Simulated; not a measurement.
# Bands by layer and vacuum level of monolayer HfS3

Aim: the bands that angle-resolved photoemission would see on monolayer HfS3, and the vacuum level. Spin–orbit coupling is left out of the bands unless a step names it.

Main program and level: unnamed code; DFT, LDA, plane-wave PAW, default files, scalar-relativistic.

This is a report of a sequence of runs, with most program output left out.

## Step 1: Set-up

It takes space group P2_1/m (No. 11, monoclinic). The conventional cell has a = 5.134 Å, b = 3.599 Å, c = 9.169 Å, α = 90.00°, β = 97.56°, γ = 90.00°. Nearest to Hf lie 8 S at 2.58 to 2.72 Å. Nearest to S lie 1 S at 2.07 Å and 2 Hf at 2.59 Å. Nearest to S lie 4 Hf at 2.58 to 2.72 Å. S has 1 S at 2.07 Å and 2 Hf at 2.59 Å nearest. Farther neighbours and most contacts between anions are not listed.

## Step 2: The crystal that the slab is cut from

The crystal itself, as given and without relaxation, is the reference for what the surface changes.

Contents of input.yaml:

```yaml
crystal:
  lattice:
    - [5.1340115123, 0.0, 0.0]
    - [0.0, 3.59888445, 0.0]
    - [-1.205881944, 0.0, 9.0894540011]
  atoms:
    - { symbol: Hf, position: [0.71441515, 0.25, 0.34864046] }
    - { symbol: Hf, position: [0.28558485, 0.75, 0.65135954] }
    - { symbol: S, position: [0.47284278, 0.75, 0.17804855] }
    - { symbol: S, position: [0.52715722, 0.25, 0.82195145] }
    - { symbol: S, position: [0.76229764, 0.75, 0.55190101] }
    - { symbol: S, position: [0.23770236, 0.25, 0.44809899] }
    - { symbol: S, position: [0.12427096, 0.25, 0.82181522] }
    - { symbol: S, position: [0.87572904, 0.75, 0.17818478] }
kpoints:
  mp_grid: { grid: [6, 8, 4] }
scf:
  occupations: { method: fermi_dirac, width: 0.02 }
  n_extra_bands: 12
hamiltonian:
  xc: lda
  pseudopotentials: { kind: paw }
output:
  forces: true
  stress: true
  efg: { contact_densities: true }
  dos:
    projected: true
    de: 0.05
    e_range: [-30, 12]
    nscf_kmesh: { grid: [8, 12, 6] }
```

Command:

```console
dft run input.yaml --threads 4 --pin off --max-ram 12288MiB --backend cpu --events-out ev --progress --plain --runs-dir out
```

Wall time 17 s (4 threads of Intel Xeon Gold 6455B (Sapphire Rapids), shared host); peak memory 1.1 GiB.

Numbers from this step:

```
free energy                                    : -36180.8629 eV
Fermi energy                                   : 9.008 eV
symmetry operations                            : 4
pressure                                       : -3.980 GPa
gap on the k-mesh                              : 0.9346 eV
zero of energy                                 : valence-band maximum
share of occupied states in no projected shell : 0.006 of the occupied states in the window
```

Maxima picked by a test of local sharpness, so broad peaks and shoulders can be missing; peaks within 0.45 eV of a curve's cut are left out. Valence peaks, by row:

```tsv
photon energy (eV)	binding energy (eV)	height (% of the maximum within 13 eV)	main shell	its share (%)
21.2	3.72	84.46	S 3p	55.47
21.2	0.9201	100	S 3p	53.07
150	11.67	100	Hf 4f	98.27
150	3.82	6	S 3p	82.43
1487	11.67	100	Hf 4f	98.16
5950	11.67	100	Hf 4f	90.05
5950	3.77	9.183	Hf 5d	49.42
5950	0.9201	8.952	Hf 5d	63.89
```

The spectra weight each projected shell by its atomic cross section (Dirac–Hartree–Slater) and angular factor, for linear light with the analyser at 54.7° from the polarisation. Broadening, on top of any smearing of the DOS itself: a Gaussian of 0.6 eV and a Lorentzian of 0.2 eV plus 0.08 times the binding energy (full widths), Fermi edge at 20 K. Curves are cut 10 eV under the photon energy, above any shell that the free atom's threshold puts out of reach, or at the lower edge of the window: 9.4 eV at 21.2 eV, 16.7 eV at 150 eV, 16.7 eV at 1486.7 eV and 16.7 eV at 5950 eV. Dipole terms alone, which is rough above 3 keV; no background, satellites or final-state effects.

Share of each shell in the spectrum's area (%), by photon energy:

```tsv
shell	21.2 eV	150 eV	1486.7 eV	5950 eV
Hf 5d	43.5	0.2	2.5	10.0
Hf 4f	0.0	84.3	89.9	65.4
S 3s	0.0	4.2	4.5	19.5
S 3p	56.2	11.2	2.9	3.7
```

Cross sections used, in Mb an electron:

```tsv
shell	21.2 eV	150 eV	1486.7 eV	5950 eV
Hf 5d	4.4	0.0071	1.0e-3	3.1e-5
Hf 4f	-	0.50	0.0073	4.2e-5
S 3s	-	0.067	9.8e-4	3.4e-5
S 3p	1.1	0.071	2.5e-4	2.5e-6
```

At this lattice the functional leaves a pressure of -4.0 GPa, which narrows the bands against the functional's own equilibrium.

## Step 3: Relaxing the atoms

System of this step: HfS3. The cell holds 8 atoms: 6 S and 2 Hf. Its edges and angles: a = 5.134 Å, b = 3.599 Å, c = 20.853 Å, α = 90.0°, β = 90.0°, γ = 90.0°. It derives from HfS3. How the cell was made: sheets cut from a layered crystal; 1 sheet. Regions: L1, 2 atoms (2 S); L2, 1 atom (1 Hf); L3, 1 atom (1 S); in, 2 atoms (1 S and 1 Hf); rest, 2 atoms (2 S). Vacuum lies along c.

Levels and vacuum steps follow bond lengths, so the atoms are relaxed first. A dispersion term is on. Its parameters are those fitted for PBE, a rough choice beside LDA, which binds strongly by itself.

Contents of input.yaml:

```yaml
crystal:
  lattice:
    - [5.134011512, 0.0, 0.0]
    - [0.0, 3.59888445, 0.0]
    - [0.0, 0.0, 20.8527257907]
  atoms:
    - { symbol: S, position: [0.334096412, 0.25, 0.64033479] }
    - { symbol: S, position: [0.93124215, 0.25, 0.640275409] }
    - { symbol: Hf, position: [0.132592846, 0.75, 0.565975815] }
    - { symbol: S, position: [0.632666559, 0.75, 0.52262303] }
    - { symbol: S, position: [0.132452405, 0.25, 0.47737697] }
    - { symbol: Hf, position: [0.632526118, 0.25, 0.434024185] }
    - { symbol: S, position: [0.833876814, 0.75, 0.359724591] }
    - { symbol: S, position: [0.431022552, 0.75, 0.35966521] }
kpoints:
  mp_grid: { grid: [4, 6, 1] }
scf:
  occupations: { method: fermi_dirac, width: 0.02 }
  n_extra_bands: 8
hamiltonian:
  xc: lda
  pseudopotentials: { kind: paw }
  dispersion: d3bj
output:
  forces: true
  write_potential: true
  volumetric_format: []
relax:
  f_tol: 0.03
  max_steps: 45
```

Wall time 11 s (4 threads); peak memory 0.91 GiB; 41 s of CPU time.

The steps of the relaxation:

```tsv
step	energy less that of the first step (eV)	largest force component (eV/Å)
1	0.0000	0.3946
2	-0.0313	0.3595
3	-0.0970	0.1541
4	-0.0999	0.0089
5	-0.0999	0.0088
```

Forces are held to the 4 operations that the run works with; a distortion that breaks them can't arise in this run.

The atoms that moved most (Å):

```tsv
atom	dx	dy	dz	length
S8	-0.009	0.000	0.114	0.115
S1	0.009	0.000	-0.114	0.115
S7	0.010	0.000	0.113	0.114
S2	-0.010	0.000	-0.113	0.114
Hf3	0.000	0.000	-0.060	0.060
Hf6	0.000	0.000	0.060	0.060
S4	-0.001	0.000	0.022	0.022
S5	0.001	0.000	-0.022	0.022
```

A gap read on the k-mesh alone can miss the band edges.

Numbers from this step:

```yaml
free_energy: -36183.0049 eV
fermi_energy: 0.7669 eV
gap_on_the_k_mesh: 1.037 eV
ionisation_potential_upper_face: 6.135 eV
upper_vacuum_level_less_the_lowest_empty_level_kohn_sham_affinity: 5.097 eV
ionisation_potential_lower_face: 6.135 eV
```

The relaxation ends 12 meV an atom lower, with a largest force component of 0.0088 eV/Å.

## Step 4: Layer-resolved bands, DOS and potential

The main run: bands along the zone's path, the projected DOS and the planar potential.

Contents of input.yaml:

```yaml
crystal:
  lattice:
    - [5.134011512, 0.0, 0.0]
    - [0.0, 3.59888445, 0.0]
    - [0.0, 0.0, 20.8527257907]
  atoms:
    - { symbol: S, position: [0.3358467729, 0.25, 0.6348446722] }
    - { symbol: S, position: [0.9292386045, 0.25, 0.6348349436] }
    - { symbol: Hf, position: [0.1325628549, 0.75, 0.5631086752] }
    - { symbol: S, position: [0.6325569951, 0.75, 0.5236992391] }
    - { symbol: S, position: [0.1325619689, 0.25, 0.4763007609] }
    - { symbol: Hf, position: [0.6325561091, 0.25, 0.4368913248] }
    - { symbol: S, position: [0.8358803595, 0.75, 0.3651650564] }
    - { symbol: S, position: [0.4292721911, 0.75, 0.3651553278] }
kpoints:
  mp_grid: { grid: [6, 8, 1] }
scf:
  occupations: { method: fermi_dirac, width: 0.02 }
  n_extra_bands: 11
hamiltonian:
  xc: lda
  pseudopotentials: { kind: paw }
output:
  forces: true
  write_potential: true
  volumetric_format: []
  efg: { contact_densities: true }
  dos:
    projected: true
    de: 0.05
    e_range: [-30, 12]
    method: { smearing: { sigma: 0.12, scheme: gaussian } }
  eigenstates:
    kpoints:
      - [0.5, 0.0, 0.0]
      - [0.45, 0.0, 0.0]
      - [0.4, 0.0, 0.0]
      - [0.35, 0.0, 0.0]
      - [0.3, 0.0, 0.0]
      - [0.25, 0.0, 0.0]
      # [... 40 more points ...]
      - [0.5, 0.07142857, 0.0]
      - [0.5, 0.03571429, 0.0]
    e_range: [-8.0, 6.0]
    unfold:
      supercell_matrix: [[1, 0, 0], [0, 1, 0], [0, 0, 1]]
      layers:
        axis: 3
        edges: [0.173334, 0.432773, 0.567227, 0.567618, 0.826665]
```

It took 13 s on 4 threads; peak memory 1.2 GiB.

Numbers from this step:

```yaml
free_energy: -36180.7174 eV
fermi_energy: 0.7655 eV
gap_on_the_k_mesh: 1.039 eV
share_of_occupied_states_in_no_projected_shell: 0.0059 of the occupied states in the window
ionisation_potential_upper_face: 6.137 eV
upper_vacuum_level_less_the_lowest_empty_level_kohn_sham_affinity: 5.098 eV
ionisation_potential_lower_face: 6.137 eV
```

A(k,E), total over k along the path and E. Zero: valence-band maximum.

Ten even steps from '_' (0.08 eV⁻¹) to '@' (5.28 eV⁻¹), each cell a mean:
```
======++**%%@@%%@@@@@@%%##******==::::--==++++==++==----====
....::++########%%%%##****##%%@@@@##++++******++========::..
::----====--::::::::::--====----++##**++++==++++**++====--::
--------..______..::--::..________::==....__....::====::::--
::--==::........::::..______________..--..________..::==--::
####==--::::::..::..__________________::======--------==++**
--::..::::::::::..______________________........::::::::----
................__________________________________________..
--------==++++==::..________________________________....::::
########%%%%@@@@##**++----::::::................::--++**####
::::::==****++**@@%%##++==----====++**++++++**##%%##**==--::
==++**++--::....::==**##%%++====++++++++****++++============
@@%%**========--::::::==++######**++++++++++++++==++####%%@@
++==::::::::::::--====--==++****++==----==++====++++--==++++
======--::::::::::::::----==****####%%@@@@@@@@@@##****======
**++++++++====++++==========------==**##%%%%%%%%%%%%%%####**
--==++====------==++####++==----==++**==--------======------
==----==--::----------======----====::..........--==========
..::::--========------==++**####**====------====::..__......
______..::----------::::::..............::::..______________
____________________________________________________________
____________________________________________________________
```
Columns: k along the path (Å⁻¹) from 0 to 2.97; rows upwards: E (eV) from -7.18 to 4.62.

A(k,E), top over k along the path and E. Zero: valence-band maximum.

Values in eV⁻¹, 12 rows by 16 columns, each cell a mean:
```
0.50 0.64 1.21 1.29 1.35 1.40 1.15 1.14 1.16 0.68 0.60 0.69 0.65 0.60 0.57 0.51
0.49 0.66 0.59 0.36 0.33 0.41 0.52 0.45 0.50 0.97 0.56 0.49 0.56 0.68 0.53 0.49
0.65 0.77 0.29 0.26 0.32 0.27 0.09 0.07 0.07 0.22 0.63 0.32 0.30 0.33 0.58 0.58
0.76 0.38 0.34 0.33 0.23 0.08 0.05 0.05 0.05 0.06 0.24 0.59 0.62 0.67 0.71 0.81
0.53 0.57 0.61 0.58 0.43 0.20 0.12 0.10 0.09 0.09 0.10 0.11 0.12 0.16 0.27 0.46
0.94 1.00 1.24 1.34 1.38 1.20 0.77 0.64 0.64 0.67 0.66 0.67 0.81 1.01 1.09 1.00
0.98 0.76 0.43 0.34 0.32 0.62 1.00 0.99 0.91 0.75 0.71 0.72 0.71 0.72 0.94 0.99
0.74 0.48 0.35 0.32 0.35 0.38 0.52 0.77 0.90 1.01 1.26 1.50 1.37 1.09 0.84 0.77
1.08 1.07 0.95 0.93 0.99 0.89 0.67 0.60 0.61 1.00 1.44 1.30 1.30 1.32 1.18 1.08
0.56 0.73 0.61 0.44 0.51 0.77 1.02 0.93 1.00 0.85 0.31 0.24 0.39 0.58 0.58 0.57
0.14 0.27 0.61 0.79 0.76 0.70 0.67 0.76 0.66 0.47 0.45 0.42 0.28 0.10 0.09 0.11
0.03 0.04 0.07 0.09 0.09 0.08 0.07 0.07 0.06 0.05 0.05 0.05 0.04 0.03 0.03 0.03
```
Columns: k along the path (Å⁻¹) from 0 to 2.97; rows upwards: E (eV) from -7.18 to 4.62.

A(k,E), middle over k along the path and E. Zero: valence-band maximum.

Values in eV⁻¹, 12 rows by 16 columns, each cell a mean:
```
0.87 1.00 1.53 1.85 2.01 2.08 1.66 1.58 1.44 1.03 1.25 1.58 1.43 1.17 0.98 0.87
0.80 0.76 0.67 0.56 0.55 0.71 0.93 0.76 0.84 1.15 1.16 1.14 1.23 1.40 1.00 0.84
0.73 0.65 0.44 0.43 0.57 0.48 0.15 0.10 0.10 0.17 0.22 0.15 0.17 0.30 0.81 0.78
0.54 0.55 0.57 0.57 0.39 0.11 0.07 0.06 0.06 0.07 0.10 0.15 0.16 0.19 0.27 0.47
0.48 0.58 0.83 1.05 0.54 0.20 0.13 0.11 0.11 0.11 0.11 0.11 0.12 0.15 0.23 0.40
0.75 0.90 1.43 1.41 1.76 1.35 0.77 0.60 0.62 0.81 0.80 0.74 0.94 1.15 1.04 0.81
1.67 1.71 1.11 0.93 0.68 1.21 1.65 1.47 1.49 1.57 1.69 1.75 1.48 1.17 1.39 1.59
1.00 0.70 0.58 0.62 1.03 1.19 1.25 1.67 1.70 1.11 0.77 0.72 0.75 0.78 0.87 1.02
0.90 0.92 0.75 0.56 0.54 0.78 1.23 1.23 1.08 1.10 1.21 1.24 1.26 1.33 1.18 0.96
0.71 0.54 0.65 0.87 0.89 0.78 0.52 0.44 0.52 0.66 0.40 0.31 0.59 0.93 0.84 0.76
0.19 0.39 0.46 0.43 0.37 0.30 0.27 0.30 0.29 0.41 0.67 0.75 0.50 0.15 0.12 0.14
0.04 0.05 0.06 0.06 0.06 0.05 0.05 0.04 0.04 0.05 0.07 0.07 0.06 0.04 0.04 0.04
```
Columns: k along the path (Å⁻¹) from 0 to 2.97; rows upwards: E (eV) from -7.18 to 4.62.

Peaks of A(k,E) at the labelled points: for each region the eleven nearest the zero at most, each over 6 % of that point's highest, and the highest may be left out; weight and spread sum the levels within three half widths or 0.3 eV, so near peaks share levels. Peaks of the spectral function, the first 40 of 113 rows:

```tsv
point	weight on	E (eV)	A (1/eV)	weight near the peak	rms spread of levels (eV)
X	total	-4.92	3.433	2	0
X	total	-3.9	3.907	4	0.249
X	total	-3.42	3.964	4	0.249
X	total	-2.36	4.724	6	0.241
X	total	-2.06	5.507	6	0.241
X	total	-0.58	4.266	4	0.178
X	total	-0.28	4.231	4	0.178
X	total	1.46	4.115	4	0.187
X	total	1.78	4.126	4	0.187
X	total	3.02	3.462	2	0
X	total	4.4	3.605	2	0
X	top	-4.92	1.004	0.579	0
X	top	-3.9	1.299	1.423	0.248
X	top	-3.42	1.462	1.423	0.248
X	top	-2.36	1.322	1.62	0.233
X	top	-2.06	1.572	1.62	0.233
X	top	-0.6	1.593	1.458	0.177
X	top	-0.28	1.471	1.458	0.177
X	top	1.44	1.638	1.413	0.182
X	top	1.76	1.26	1.413	0.182
X	top	3.02	0.936	0.535	0
X	top	4.4	0.959	0.535	0
X	middle	-4.92	1.415	0.836	0
X	middle	-3.92	1.305	1.149	0.244
X	middle	-3.44	1.041	1.149	0.244
X	middle	-2.38	2.078	2.751	0.249
X	middle	-1.86	2.43	2.751	0.249
X	middle	-0.58	1.08	1.08	0.175
X	middle	-0.28	1.286	1.08	0.175
X	middle	1.8	1.615	1.166	0.156
X	middle	3.02	1.583	0.926	0
X	middle	4.4	1.669	0.92	0
Γ	total	-5.24	2.394	2	0.183
Γ	total	-4.62	2.169	2	0.295
Γ	total	-4	2.357	3	0.24
Γ	total	-3.52	3.632	3	0.24
Γ	total	-2.18	3.031	2	0.083
Γ	total	-0.42	5.312	6	0.261
Γ	total	1.04	1.977	1	0
Γ	total	1.84	1.884	1	0
```

The DOS has structure finer than the step of the table below, so its rows give means over 1 eV, whole bins alone (the curve runs from -16.9 to 4.44 eV). Peaks (eV: height): total -11.6: 110; Hf 4f -11.6: 108; S 3p -4.1: 9.02, -3.7: 6.78, -2.1: 5.89, -1.0: 7.56; S 3s -14.6: 5.41, -11.9: 3.98, -10.6: 4.19, -10.1: 3.94; Hf 5d -0.9: 1.67, 2.2: 1.73, 3.8: 5.34, 4.1: 4.32.

* holds the states left over by the projection beside any projected weight of its own. Table of DOS by E, zero at the valence-band maximum; means over each step; values in states/eV/cell:

```tsv
E (eV)	total	Hf 4f	S 3p	S 3s	Hf 5d	Hf 6s	Hf 6p*
-16	0	0	0	0	0	0	0
-15	3.05	0.0104	0.351	2.22	0.146	0.282	0.0284
-14	0.947	0.00253	0.124	0.704	0.0806	0.0199	0.0114
-13	0.419	0.0153	0.0171	0.303	0.0178	0.0602	0.00446
-12	20.3	17.3	0.110	2.32	0.325	0.157	0.0284
-11	12.6	10.5	0.184	1.66	0.253	0.0137	0.0109
-10	2.67	0.0887	0.207	2.14	0.223	7.1e-4	0.00800
-9	2.1e-4	0	0	1.7e-4	1.9e-5	0	0
-8	0	0	0	0	0	0	0
-7	0	0	0	0	0	0	0
-6	0.865	7.6e-4	0.664	0.0355	0.0848	0.0703	0.0100
-5	4.30	0.00372	3.22	0.296	0.378	0.336	0.0645
-4	7.50	0.00360	5.73	0.370	1.14	0.0931	0.166
-3	4.84	0.00295	3.69	0.169	0.857	0.0265	0.0914
-2	5.60	0.00652	4.48	0.0707	0.923	0.0290	0.0912
-1	7.06	0.00769	5.66	0.0822	1.14	0.0572	0.105
0	1.83	0.00239	1.54	0.0176	0.238	0.00982	0.0221
1	0.492	0	0.265	0.0244	0.156	0.0193	0.0277
2	2.92	3.8e-4	1.53	0.104	1.07	0.0420	0.179
3	3.55	8.5e-4	0.783	0.166	2.23	0.0934	0.273
```

This run's widths, added to any smearing of the DOS itself: Gaussian 0.6 eV, Lorentzian 0.2 eV plus 0.05 an eV of depth. Intensity against binding energy, zero at the valence-band maximum; values in % of the maximum within 13 eV:

```tsv
binding energy (eV)	21.2 eV	100 eV	1486.7 eV	2984.3 eV	9251.7 eV
-1.0	2.89	0.486	0.194	0.244	0.465
-0.5	6.50	0.945	0.281	0.383	0.814
0.0	28.4	3.70	0.748	1.16	2.83
0.5	79.0	9.63	1.81	3.00	7.85
1.0	98.3	11.7	2.24	3.73	9.88
1.5	83.3	9.78	1.95	3.24	8.50
2.0	81.0	9.46	1.93	3.20	8.38
2.5	74.3	8.73	1.84	3.06	8.13
3.0	74.0	8.85	1.91	3.20	8.75
3.5	84.1	10.4	2.21	3.74	10.5
4.0	89.7	11.6	2.42	4.04	11.4
4.5	62.2	8.66	1.91	3.08	8.84
5.0	46.1	7.19	1.65	2.57	7.63
5.5	35.2	5.67	1.44	2.13	6.09
6.0	14.6	2.78	1.04	1.34	3.01
6.5	5.26	1.59	0.953	1.09	1.82
7.0	2.81	1.45	1.09	1.19	1.73
7.5	1.86	1.62	1.34	1.44	1.98
8.0	1.36	1.98	1.73	1.85	2.50
8.5	1.04	2.64	2.36	2.52	3.48
9.0	0.835	3.89	3.46	3.77	5.56
9.5	-	6.68	5.71	6.49	11.1
10.0	-	12.5	10.5	12.1	21.9
10.5	-	23.6	21.5	23.2	33.7
11.0	-	56.4	55.5	56.2	60.6
11.5	-	99.0	99.0	99.0	99.0
12.0	-	64.6	64.0	64.7	69.4
12.5	-	24.8	23.9	24.9	31.1
13.0	-	11.0	10.4	11.0	14.9
13.5	-	6.49	5.84	6.40	9.82
14.0	-	5.46	4.21	5.19	11.3
14.5	-	5.86	3.72	5.39	15.8
15.0	-	4.68	2.87	4.28	13.2
15.5	-	2.70	1.85	2.51	6.74
16.0	-	1.65	1.27	1.57	3.46
16.5	-	1.18	0.959	1.12	2.16
```

Maxima picked by a test of local sharpness, so broad peaks and shoulders can be missing; peaks within 0.45 eV of a curve's cut are left out. Valence peaks, by row:

```tsv
photon energy (eV)	binding energy (eV)	height (% of the maximum within 13 eV)	main shell	its share (%)
21.2	3.83	91.79	S 3p	55.55
21.2	0.88	100	S 3p	55.41
100	11.53	100	Hf 4f	96.72
100	3.93	11.74	S 3p	86.04
100	0.88	11.94	S 3p	90.74
1487	11.53	100	Hf 4f	98.47
2984	11.53	100	Hf 4f	96.55
9252	14.63	16.15	S 3s	77.13
9252	11.53	100	Hf 4f	85.11
9252	3.88	11.62	Hf 5d	51.16
9252	0.88	10.05	Hf 5d	65.17
```

From the valence-band maximum. Planar mean, electrostatic potential against z:

```tsv
z (Å)	planar mean, electrostatic potential (eV)
0.0	6.14
0.5	6.14
1.0	6.14
1.5	6.14
2.0	6.14
2.5	6.14
3.0	6.14
3.5	6.14
4.0	6.14
4.5	6.13
5.0	6.13
5.5	6.08
6.0	5.84
6.5	4.67
7.0	-0.899
7.5	-6.72
8.0	-6.32
8.5	-3.16
9.0	-4.73
9.5	-6.92
10.0	-4.88
10.5	-4.70
11.0	-5.65
11.5	-6.51
12.0	-4.16
12.5	-3.48
13.0	-7.02
13.5	-5.82
14.0	1.50
14.5	5.23
15.0	5.96
15.5	6.10
16.0	6.13
16.5	6.14
17.0	6.14
17.5	6.14
18.0	6.14
18.5	6.14
19.0	6.14
19.5	6.14
20.0	6.14
20.5	6.14
```

(Part 1 of 2 ends here.)

[Logs are printed without paths, hosts, clocks, repeated set-up lines and the standing remarks that a program may print on its own settings, such as how far it seeks lower states.]

[Hosts, paths, dates, database ids (printed as entryN), source tags and the programs' standing remarks are cut or masked in the printed files.]

[Maps of the electrostatic potential energy from the program leave out the sawtooth potential of an applied field or a dipole correction, so their vacuum need not be flat; work functions include it.]
